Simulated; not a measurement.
### WC (Fm-3m): the cell at rest

The structure is cubic, space group Fm-3m (No. 225). Conventional cell: a = 4.346 Å, b = 4.346 Å, c = 4.346 Å, α = 90.00°, β = 90.00°, γ = 90.00°. Nearest to W lie 6 C at 2.17 Å. Nearest to C lie 6 W at 2.17 Å. Farther neighbours are not listed.

```xyz
2
Lattice="0.0000 2.1728 2.1728 2.1728 0.0000 2.1728 2.1728 2.1728 0.0000" Properties=species:S:1:pos:R:3 pbc="T T T"
W     0.0000    0.0000    0.0000
C     2.1728    2.1728    2.1728
```

* method: DFT PBEsol, scalar-relativistic, plane waves, PAW; PAW set soft_1
* program: unnamed code
* settings of one run: cutoff 420 eV, 16×16×16 k-mesh, Methfessel-Paxton occupations, smearing width 0.2 eV, PAW set soft 1
* cost: 4 runs, 9.8 s in all on 4 threads of Arm Neoverse V1, shared host (the runs of this entry)
* notes: Spin-orbit coupling is left out, which can matter for the heavy elements here. The PAW files were made for PBE and serve the other functionals too.
* space group after relaxation (within 0.01 Å): Fm-3m
* lattice constant a: 4.346 Å
* lattice constant b: 4.346 Å
* lattice constant c: 4.346 Å
* volume per atom: 10.3 Å³

The forces vanish by symmetry and the pressure is 0.000 GPa, within the tolerances set. The cell now holds 10.26 Å³/atom. The relaxation keeps the symmetry of its start, so it says nothing on stability against lower symmetry.

[Logs are printed without paths, hosts, clocks, repeated set-up lines and the standing remarks that a program may print on its own settings, such as how far it seeks lower states.]

[Hosts, paths, dates, database ids (printed as entryN), source tags and the programs' standing remarks are cut or masked in the printed files.]
